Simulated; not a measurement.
# Cs2HgSe2 (Pbam): the gap under strain at three levels

Wanted: gap changes of Cs2HgSe2 (Pbam) under several strains (per length; ions relaxed at each).

Calculated with an electronic-structure code; a semilocal functional, HSE06 and G0W0, plane waves, PAW.

Report form: the programs' logs are mostly left out.

## 1. The structure

Symmetry: Pbam, No. 55, orthorhombic system. Conventional cell: a = 8.185 Å, b = 10.330 Å, c = 4.711 Å, α = 90.00°, β = 90.00°, γ = 90.00°. Cs has 6 Se at 3.66 to 3.72 Å and 1 Cs at 3.87 Å nearest. Nearest to Hg lie 2 Se at 2.41 Å. Se has 1 Hg at 2.41 Å and 6 Cs at 3.66 to 3.72 Å nearest. Farther neighbours and most contacts between anions are not listed.

As a file:

```cif
data_structure
_symmetry_space_group_name_H-M 'P 1'
_symmetry_Int_Tables_number 1
_cell_length_a 8.1849
_cell_length_b 10.3302
_cell_length_c 4.7112
_cell_angle_alpha 90.000
_cell_angle_beta 90.000
_cell_angle_gamma 90.000
_cell_volume 398.34
loop_
_atom_site_label
_atom_site_type_symbol
_atom_site_fract_x
_atom_site_fract_y
_atom_site_fract_z
_atom_site_occupancy
Cs1 Cs 0.39222 0.83311 0.50000 1
Cs2 Cs 0.60778 0.16689 0.50000 1
Cs3 Cs 0.89222 0.66689 0.50000 1
Cs4 Cs 0.10778 0.33311 0.50000 1
Hg5 Hg 0.50000 0.50000 0.00000 1
Hg6 Hg 0.00000 0.00000 0.00000 1
Se7 Se 0.23025 0.59445 0.00000 1
Se8 Se 0.76975 0.40555 0.00000 1
Se9 Se 0.73025 0.90555 0.00000 1
Se10 Se 0.26975 0.09445 0.00000 1
```

The start is a cell from the Crystallography Open Database. Spin-orbit coupling is left out unless a step names it.

## 2. Unstrained: relaxing the ions

A relaxation at this level of theory: leftover forces would pass straight into the levels.

This step: DFT, PBE, plane waves, PAW; PAW set soft_1.

File input.yaml:

```yaml
crystal:
  lattice:
    - [8.1849, 0.0, 0.0]
    - [0.0, 10.3302, 0.0]
    - [0.0, 0.0, 4.7112]
  atoms:
    - { symbol: Cs, position: [0.39222, 0.83311, 0.5] }
    - { symbol: Cs, position: [0.60778, 0.16689, 0.5] }
    - { symbol: Cs, position: [0.89222, 0.66689, 0.5] }
    - { symbol: Cs, position: [0.10778, 0.33311, 0.5] }
    - { symbol: Hg, position: [0.5, 0.5, 0.0] }
    - { symbol: Hg, position: [0.0, 0.0, 0.0] }
    - { symbol: Se, position: [0.23025, 0.59445, 0.0] }
    - { symbol: Se, position: [0.76975, 0.40555, 0.0] }
    - { symbol: Se, position: [0.73025, 0.90555, 0.0] }
    - { symbol: Se, position: [0.26975, 0.09445, 0.0] }
kpoints:
  mp_grid: { grid: [4, 2, 4] }
hamiltonian:
  xc: pbe
  pseudopotentials: { kind: paw, paw: { folder: soft_1 } }
scf:
  occupations: { method: fermi_dirac, width: 0.02 }
relax:
  f_tol: 0.01
```

Launch:

```console
> dft run input.yaml --threads 2 --pin off --max-ram 92160MiB --backend cuda --events-out ev --progress --plain --runs-dir out --devices 1 --max-vram 13GiB
```

The job ended after 36 s (1 × NVIDIA H100 80GB HBM3 (shared by 6 runs) with 2 threads of AMD EPYC 7R13 (Zen 3), shared host; peak memory 1.1 GiB).

Relaxation path:

```csv
step,energy less that of the first step (eV),largest force component (eV/Å)
1,0.0000,0.3726
2,-0.0256,0.0863
3,-0.0272,0.0028
4,-0.0272,0.0028
```

Forces are held to the 8 operations that the run works with; a distortion that breaks them can't arise in this run.

The atoms that moved most (Å):

```csv
atom,dx,dy,dz,length
Se8,0.032,-0.012,0.000,0.034
Se9,-0.032,-0.012,0.000,0.034
Se10,0.032,0.012,0.000,0.034
Se7,-0.032,0.012,0.000,0.034
Cs2,0.017,0.001,0.000,0.017
Cs1,-0.017,-0.001,0.000,0.017
Cs4,0.017,-0.001,0.000,0.017
Cs3,-0.017,0.001,0.000,0.017
```

## 3. Unstrained: PBE

File input.yaml:

```yaml
crystal:
  lattice:
    - [8.1849, 0.0, 0.0]
    - [0.0, 10.3302, 0.0]
    - [0.0, 0.0, 4.7112]
  atoms:
    - { symbol: Cs, position: [0.3901365405, 0.8329788417, 0.5] }
    - { symbol: Cs, position: [0.6098634595, 0.1670211583, 0.5] }
    - { symbol: Cs, position: [0.8901365405, 0.6670211583, 0.5] }
    - { symbol: Cs, position: [0.1098634595, 0.3329788417, 0.5] }
    - { symbol: Hg, position: [0.5, 0.5, 0.0] }
    - { symbol: Hg, position: [0.0, 0.0, 0.0] }
    - { symbol: Se, position: [0.2263757857, 0.5956459031, 0.0] }
    - { symbol: Se, position: [0.7736242143, 0.4043540969, 0.0] }
    - { symbol: Se, position: [0.7263757857, 0.9043540969, 0.0] }
    - { symbol: Se, position: [0.2736242143, 0.0956459031, 0.0] }
kpoints:
  mp_grid: { grid: [4, 2, 6] }
  band_path:
    path:
      - [0.0, 0.0, 0.0]
      - [0.5, 0.0, 0.0]
      - [0.5, 0.5, 0.0]
      - [0.0, 0.5, 0.0]
      - [0.0, 0.0, 0.5]
      - [0.5, 0.0, 0.5]
      - [0.5, 0.5, 0.5]
      - [0.0, 0.5, 0.5]
      - [0.4, 0.0, 0.0]
    npoints: 1
hamiltonian:
  xc: pbe
  pseudopotentials: { kind: paw, paw: { folder: soft_1 } }
scf:
  occupations: { method: fermi_dirac, width: 0.02 }
  n_extra_bands: 7
output:
  eigenvalues: true
  forces: true
  stress: true
```

Wall time 21 s (1 × NVIDIA H100 80GB HBM3 (shared by 6 runs) with 2 threads); peak memory 1.1 GiB.

Numbers from this step:

- pressure: 1.265 GPa
- gap: 1.899 eV
- valence top at: k = (0.400, 0.000, 0.000)
- conduction bottom at: Γ
- least direct gap: 1.929 eV

The gap is indirect, with the least direct gap 0.03 eV higher.

## 4. Unstrained: G0W0

G0W0 replaces the xc potential by the self-energy, built once from these orbitals. Only a window of levels is corrected, while the sums run over the empty bands that the input names. This step takes PAW set soft_1 files.

This step: G0W0 on PBE, plane waves, PAW; PAW set soft_1.

input.yaml, the sections that differ from step 3:

```yaml
kpoints:
  mp_grid: { grid: [2, 2, 4] }
scf:
  occupations: { method: fixed }
gw:
  n_empty_bands: 1043
  ecut_chi: 110.0
  qp_bands: [v3, c3]
  qp_kpoints: band_edges
  screening: { model: contour_deformation }
# crystal, hamiltonian: as in step 3
# output: removed
```

Elapsed: 4.7 min, on 1 × NVIDIA H100 80GB HBM3 (shared by 6 runs) with 2 threads; peak memory 5.2 GiB; 8.6 min of CPU time.

Numbers from this step:

```
bands summed                                 : 1113
RPA ε∞ on this mesh (eigenvalues)            : 3.341, 3.659, 4.695
plane waves in the screening matrix          : 1017
q-points in the mesh                         : 16
G0W0 gap on the mesh                         : 3.337 eV
k of the valence top                         : -0.5, 0, 0
k of the conduction bottom                   : 0, 0, 0
starting gap on the mesh                     : 1.906 eV
Z at the valence top                         : 0.7500
Z at the conduction bottom                   : 0.7991
least direct G0W0 gap on the computed points : 3.367 eV
```

The gap on the mesh goes from 1.91 eV to 3.34 eV, a correction of +1.43 eV. Between the two edge states, bare exchange in place of the xc potential would open the gap by 6.39 eV, and correlation takes back 4.96 eV.

## 5. Unstrained: HSE06

HSE06 mixes in a quarter of exact exchange at short range. Exchange couples all pairs of k points, which makes a full band path dear, so levels are read on the mesh and at chosen points.

This step: DFT, HSE06, plane waves, PAW; PAW set soft_1.

Edit input.yaml of step 4 so:

```diff
@@ -18,4 +18,16 @@
   mp_grid: { grid: [2, 2, 4] }
+  band_path:
+    path:
+      - [0.0, 0.0, 0.0]
+      - [0.5, 0.0, 0.0]
+      - [0.5, 0.5, 0.0]
+      - [0.0, 0.5, 0.0]
+      - [0.0, 0.0, 0.5]
+      - [0.5, 0.0, 0.5]
+      - [0.5, 0.5, 0.5]
+      - [0.0, 0.5, 0.5]
+      - [0.4, 0.0, 0.0]
+    npoints: 1
 hamiltonian:
-  xc: pbe
+  xc: hse06
   pseudopotentials: { kind: paw, paw: { folder: soft_1 } }
@@ -23,7 +35,4 @@
   occupations: { method: fixed }
-gw:
-  n_empty_bands: 1043
-  ecut_chi: 110.0
-  qp_bands: [v3, c3]
-  qp_kpoints: band_edges
-  screening: { model: contour_deformation }
+  n_extra_bands: 7
+output:
+  eigenvalues: true
```

Elapsed: 2.2 min, on 1 × NVIDIA H100 80GB HBM3 (shared by 6 runs) with 2 threads; peak memory 1.8 GiB.

This step gave:

```
gap                     : 2.782 eV
valence top at          : k = (0.400, 0.000, 0.000)
conduction bottom at    : Γ
least direct gap        : 2.817 eV
exact-exchange fraction : 0.25
```

The gap stands +0.88 eV against PBE.

## 6. Hydrostatic +2.0 %: relaxing the ions

This step: DFT, PBE, plane waves, PAW; PAW set soft_1.

The cell differs from the one that the last finished run ended in (a 8.185 → 8.349 Å, b 10.330 → 10.537 Å, c 4.711 → 4.805 Å).

File input.yaml:

```yaml
crystal:
  lattice:
    - [8.348598, 0.0, 0.0]
    - [0.0, 10.536804, 0.0]
    - [0.0, 0.0, 4.805424]
  atoms:
    - { symbol: Cs, position: [0.3901365405, 0.8329788417, 0.5] }
    - { symbol: Cs, position: [0.6098634595, 0.1670211583, 0.5] }
    - { symbol: Cs, position: [0.8901365405, 0.6670211583, 0.5] }
    - { symbol: Cs, position: [0.1098634595, 0.3329788417, 0.5] }
    - { symbol: Hg, position: [0.5, 0.5, 0.0] }
    - { symbol: Hg, position: [0.0, 0.0, 0.0] }
    - { symbol: Se, position: [0.2263757857, 0.5956459031, 0.0] }
    - { symbol: Se, position: [0.7736242143, 0.4043540969, 0.0] }
    - { symbol: Se, position: [0.7263757857, 0.9043540969, 0.0] }
    - { symbol: Se, position: [0.2736242143, 0.0956459031, 0.0] }
kpoints:
  mp_grid: { grid: [4, 2, 4] }
hamiltonian:
  xc: pbe
  pseudopotentials: { kind: paw, paw: { folder: soft_1 } }
scf:
  occupations: { method: fermi_dirac, width: 0.02 }
relax:
  f_tol: 0.01
```

Wall time 49 s (1 × NVIDIA H100 80GB HBM3 (shared by 6 runs) with 2 threads); peak memory 1.1 GiB.

Relaxation path:

```csv
step,energy less that of the first step (eV),largest force component (eV/Å)
1,0.0000,0.3827
2,-0.0334,0.1014
3,-0.0361,0.0094
4,-0.0361,0.0094
5,-0.0362,0.0062
6,-0.0363,0.0013
```

Forces are held to the 8 operations that the run works with; a distortion that breaks them can't arise in this run.

The atoms that moved most (Å):

```csv
atom,dx,dy,dz,length
Se9,0.040,0.014,0.000,0.042
Se8,-0.040,0.014,0.000,0.042
Se10,-0.040,-0.014,0.000,0.042
Se7,0.040,-0.014,0.000,0.042
Cs3,-0.008,-0.006,0.000,0.010
Cs1,-0.008,0.006,0.000,0.010
Cs2,0.008,-0.006,0.000,0.010
Cs4,0.008,0.006,0.000,0.010
```

Final coordinates:

```cif
data_structure
_symmetry_space_group_name_H-M 'P 1'
_symmetry_Int_Tables_number 1
_cell_length_a 8.3486
_cell_length_b 10.5368
_cell_length_c 4.8054
_cell_angle_alpha 90.000
_cell_angle_beta 90.000
_cell_angle_gamma 90.000
_cell_volume 422.72
loop_
_atom_site_label
_atom_site_type_symbol
_atom_site_fract_x
_atom_site_fract_y
_atom_site_fract_z
_atom_site_occupancy
Cs1 Cs 0.38920 0.83353 0.50000 1
Cs2 Cs 0.61080 0.16647 0.50000 1
Cs3 Cs 0.88920 0.66647 0.50000 1
Cs4 Cs 0.11080 0.33353 0.50000 1
Hg5 Hg 0.50000 0.50000 0.00000 1
Hg6 Hg 0.00000 0.00000 0.00000 1
Se7 Se 0.23112 0.59430 0.00000 1
Se8 Se 0.76888 0.40570 0.00000 1
Se9 Se 0.73112 0.90570 0.00000 1
Se10 Se 0.26888 0.09430 0.00000 1
```

## 7. Hydrostatic +2.0 %: PBE

File input.yaml:

```yaml
crystal:
  lattice:
    - [8.348598, 0.0, 0.0]
    - [0.0, 10.536804, 0.0]
    - [0.0, 0.0, 4.805424]
  atoms:
    - { symbol: Cs, position: [0.3891974323, 0.8335326195, 0.5] }
    - { symbol: Cs, position: [0.6108025677, 0.1664673805, 0.5] }
    - { symbol: Cs, position: [0.8891974323, 0.6664673805, 0.5] }
    - { symbol: Cs, position: [0.1108025677, 0.3335326195, 0.5] }
    - { symbol: Hg, position: [0.5, 0.5, 0.0] }
    - { symbol: Hg, position: [0.0, 0.0, 0.0] }
    - { symbol: Se, position: [0.2311173824, 0.594299264, 0.0] }
    - { symbol: Se, position: [0.7688826176, 0.405700736, 0.0] }
    - { symbol: Se, position: [0.7311173824, 0.905700736, 0.0] }
    - { symbol: Se, position: [0.2688826176, 0.094299264, 0.0] }
kpoints:
  mp_grid: { grid: [4, 2, 6] }
  band_path:
    path:
      - [0.0, 0.0, 0.0]
      - [0.5, 0.0, 0.0]
      - [0.5, 0.5, 0.0]
      - [0.0, 0.5, 0.0]
      - [0.0, 0.0, 0.5]
      - [0.5, 0.0, 0.5]
      - [0.5, 0.5, 0.5]
      - [0.0, 0.5, 0.5]
      - [0.4, 0.0, 0.0]
    npoints: 1
hamiltonian:
  xc: pbe
  pseudopotentials: { kind: paw, paw: { folder: soft_1 } }
scf:
  occupations: { method: fermi_dirac, width: 0.02 }
  n_extra_bands: 7
output:
  eigenvalues: true
  forces: true
  stress: true
```

Elapsed: 20 s, on 1 × NVIDIA H100 80GB HBM3 (shared by 6 runs) with 2 threads; peak memory 1.1 GiB; 26 s of CPU time.

Numbers from this step:

```
pressure             : 0.3831 GPa
gap                  : 1.850 eV
valence top at       : k = (0.400, 0.000, 0.000)
conduction bottom at : Γ
least direct gap     : 1.873 eV
```

The gap is indirect, with the least direct gap 0.02 eV higher.

## 8. Hydrostatic +2.0 %: G0W0

This step: G0W0 on PBE, plane waves, PAW; PAW set soft_1.

input.yaml, the sections that differ from step 7:

```yaml
kpoints:
  mp_grid: { grid: [2, 2, 4] }
scf:
  occupations: { method: fixed }
gw:
  n_empty_bands: 1043
  ecut_chi: 110.0
  qp_bands: [v3, c3]
  qp_kpoints: band_edges
  screening: { model: contour_deformation }
# crystal, hamiltonian: as in step 7
# output: removed
```

Wall time 5.5 min (1 × NVIDIA H100 80GB HBM3 (shared by 6 runs) with 2 threads); peak memory 5.7 GiB; 9.5 min of CPU time.

This step gave:

| Property | Result |
| --- | --- |
| bands summed | 1113 |
| RPA ε∞ on this mesh (eigenvalues) | 3.189, 3.478, 4.420 |
| plane waves in the screening matrix | 1097 |
| G0W0 gap on the mesh | 3.308 eV |
| k of the valence top | -0.5, 0, 0 |
| k of the conduction bottom | 0, 0, 0 |
| starting gap on the mesh | 1.853 eV |
| least direct G0W0 gap on the computed points | 3.335 eV |

The gap on the mesh goes from 1.85 eV to 3.31 eV, a correction of +1.46 eV. Between the two edge states, bare exchange in place of the xc potential would open the gap by 6.33 eV, and correlation takes back 4.88 eV.

## 9. Hydrostatic +2.0 %: HSE06

This step: DFT, HSE06, plane waves, PAW; PAW set soft_1.

Edit input.yaml of step 8 so:

```diff
@@ -18,4 +18,16 @@
   mp_grid: { grid: [2, 2, 4] }
+  band_path:
+    path:
+      - [0.0, 0.0, 0.0]
+      - [0.5, 0.0, 0.0]
+      - [0.5, 0.5, 0.0]
+      - [0.0, 0.5, 0.0]
+      - [0.0, 0.0, 0.5]
+      - [0.5, 0.0, 0.5]
+      - [0.5, 0.5, 0.5]
+      - [0.0, 0.5, 0.5]
+      - [0.4, 0.0, 0.0]
+    npoints: 1
 hamiltonian:
-  xc: pbe
+  xc: hse06
   pseudopotentials: { kind: paw, paw: { folder: soft_1 } }
@@ -23,7 +35,8 @@
   occupations: { method: fixed }
-gw:
-  n_empty_bands: 1043
-  ecut_chi: 110.0
-  qp_bands: [v3, c3]
-  qp_kpoints: band_edges
-  screening: { model: contour_deformation }
+  n_extra_bands: 7
+output:
+  eigenvalues: true
+  write_density: true
+  write_potential: true
+  elf: true
+  volumetric_format: npy
```

The job ended after 1.8 min (1 × NVIDIA H100 80GB HBM3 (shared by 6 runs) with 2 threads; peak memory 1.9 GiB).

This step gave:

```
gap                  : 2.725 eV
valence top at       : k = (0.400, 0.000, 0.000)
conduction bottom at : Γ
least direct gap     : 2.752 eV
```

The gap stands +0.87 eV against PBE.

## 10. Hydrostatic +2.0 %: relaxing the ions

This step: DFT, PBE, plane waves, PAW; PAW set soft_1.

File input.yaml:

```yaml
crystal:
  lattice:
    - [8.348598, 0.0, 0.0]
    - [0.0, 10.536804, 0.0]
    - [0.0, 0.0, 4.805424]
  atoms:
    - { symbol: Cs, position: [0.3901365405, 0.8329788417, 0.5] }
    - { symbol: Cs, position: [0.6098634595, 0.1670211583, 0.5] }
    - { symbol: Cs, position: [0.8901365405, 0.6670211583, 0.5] }
    - { symbol: Cs, position: [0.1098634595, 0.3329788417, 0.5] }
    - { symbol: Hg, position: [0.5, 0.5, 0.0] }
    - { symbol: Hg, position: [0.0, 0.0, 0.0] }
    - { symbol: Se, position: [0.2263757857, 0.5956459031, 0.0] }
    - { symbol: Se, position: [0.7736242143, 0.4043540969, 0.0] }
    - { symbol: Se, position: [0.7263757857, 0.9043540969, 0.0] }
    - { symbol: Se, position: [0.2736242143, 0.0956459031, 0.0] }
kpoints:
  mp_grid: { grid: [4, 2, 4] }
hamiltonian:
  xc: pbe
  pseudopotentials: { kind: paw, paw: { folder: soft_1 } }
scf:
  occupations: { method: fermi_dirac, width: 0.02 }
relax:
  f_tol: 0.01
```

Run time: 33 s. Hardware: 1 × NVIDIA H100 80GB HBM3 (shared by 6 runs) with 2 threads; peak memory 1.1 GiB.

Step by step:

```csv
step,energy less that of the first step (eV),largest force component (eV/Å)
1,0.0000,0.3827
2,-0.0334,0.1014
3,-0.0361,0.0094
4,-0.0361,0.0094
5,-0.0362,0.0062
6,-0.0363,0.0013
```

Forces are held to the 8 operations that the run works with; a distortion that breaks them can't arise in this run.

The atoms that moved most (Å):

(Unchanged from step 6.)

## 11. Hydrostatic +2.0 %: PBE

File input.yaml:

```yaml
crystal:
  lattice:
    - [8.348598, 0.0, 0.0]
    - [0.0, 10.536804, 0.0]
    - [0.0, 0.0, 4.805424]
  atoms:
    - { symbol: Cs, position: [0.3891974323, 0.8335326195, 0.5] }
    - { symbol: Cs, position: [0.6108025677, 0.1664673805, 0.5] }
    - { symbol: Cs, position: [0.8891974323, 0.6664673805, 0.5] }
    - { symbol: Cs, position: [0.1108025677, 0.3335326195, 0.5] }
    - { symbol: Hg, position: [0.5, 0.5, 0.0] }
    - { symbol: Hg, position: [0.0, 0.0, 0.0] }
    - { symbol: Se, position: [0.2311173824, 0.594299264, 0.0] }
    - { symbol: Se, position: [0.7688826176, 0.405700736, 0.0] }
    - { symbol: Se, position: [0.7311173824, 0.905700736, 0.0] }
    - { symbol: Se, position: [0.2688826176, 0.094299264, 0.0] }
kpoints:
  mp_grid: { grid: [4, 2, 6] }
  band_path:
    path:
      - [0.0, 0.0, 0.0]
      - [0.5, 0.0, 0.0]
      - [0.5, 0.5, 0.0]
      - [0.0, 0.5, 0.0]
      - [0.0, 0.0, 0.5]
      - [0.5, 0.0, 0.5]
      - [0.5, 0.5, 0.5]
      - [0.0, 0.5, 0.5]
      - [0.4, 0.0, 0.0]
    npoints: 1
hamiltonian:
  xc: pbe
  pseudopotentials: { kind: paw, paw: { folder: soft_1 } }
scf:
  occupations: { method: fermi_dirac, width: 0.02 }
  n_extra_bands: 7
output:
  eigenvalues: true
  forces: true
  stress: true
```

Wall time 22 s (1 × NVIDIA H100 80GB HBM3 (shared by 6 runs) with 2 threads); peak memory 1.1 GiB.

Numbers from this step:

| Property | Result |
| --- | --- |
| pressure | 0.3831 GPa |
| gap | 1.850 eV |
| valence top at | k = (0.400, 0.000, 0.000) |
| conduction bottom at | Γ |
| least direct gap | 1.873 eV |

The gap is 1.850 eV, as in the run before at this level.

## 12. Hydrostatic +2.0 %: G0W0

This step: G0W0 on PBE, plane waves, PAW; PAW set soft_1.

input.yaml, the sections that differ from step 11:

```yaml
kpoints:
  mp_grid: { grid: [2, 2, 4] }
scf:
  occupations: { method: fixed }
gw:
  n_empty_bands: 1043
  ecut_chi: 110.0
  qp_bands: [v3, c3]
  qp_kpoints: band_edges
  screening: { model: contour_deformation }
# crystal, hamiltonian: as in step 11
# output: removed
```

It took 4.9 min on 1 × NVIDIA H100 80GB HBM3 (shared by 6 runs) with 2 threads; peak memory 5.6 GiB.

(Unchanged from step 8.)

Against the run with 2×2×4 mesh, 1043 empty bands, screening to 110 eV, PAW set soft_1 files, the gap moves by +0.000 eV.

## 13. Hydrostatic +2.0 %: HSE06

This step: DFT, HSE06, plane waves, PAW; PAW set soft_1.

Edit input.yaml of step 12 so:

```diff
@@ -18,4 +18,16 @@
   mp_grid: { grid: [2, 2, 4] }
+  band_path:
+    path:
+      - [0.0, 0.0, 0.0]
+      - [0.5, 0.0, 0.0]
+      - [0.5, 0.5, 0.0]
+      - [0.0, 0.5, 0.0]
+      - [0.0, 0.0, 0.5]
+      - [0.5, 0.0, 0.5]
+      - [0.5, 0.5, 0.5]
+      - [0.0, 0.5, 0.5]
+      - [0.4, 0.0, 0.0]
+    npoints: 1
 hamiltonian:
-  xc: pbe
+  xc: hse06
   pseudopotentials: { kind: paw, paw: { folder: soft_1 } }
@@ -23,7 +35,8 @@
   occupations: { method: fixed }
-gw:
-  n_empty_bands: 1043
-  ecut_chi: 110.0
-  qp_bands: [v3, c3]
-  qp_kpoints: band_edges
-  screening: { model: contour_deformation }
+  n_extra_bands: 7
+output:
+  eigenvalues: true
+  write_density: true
+  write_potential: true
+  elf: true
+  volumetric_format: npy
```

The job ended after 1.9 min (1 × NVIDIA H100 80GB HBM3 (shared by 6 runs) with 2 threads; peak memory 1.9 GiB; 2.7 min of CPU time).

Numbers from this step:

- gap: 2.725 eV
- valence top at: k = (0.400, 0.000, 0.000)
- conduction bottom at: Γ
- least direct gap: 2.752 eV

The gap stands +0.87 eV against PBE.

(Continued in part 2 of 2.)

[Paths, hosts, dates, memory and timing lines, banners, echoed tables and standing remarks are left out of the program output.]

[Logs are printed without paths, hosts, clocks, repeated set-up lines and the standing remarks that a program may print on its own settings, such as how far it seeks lower states.]

[Runs of the session that timed out or met a known fault of the program may be left out.]

[Cells called generated may have been cut or substituted from an entry of the Crystallography Open Database or the Materials Project.]

[Hosts, paths, dates, database ids (printed as entryN), source tags and the programs' standing remarks are cut or masked in the printed files.]
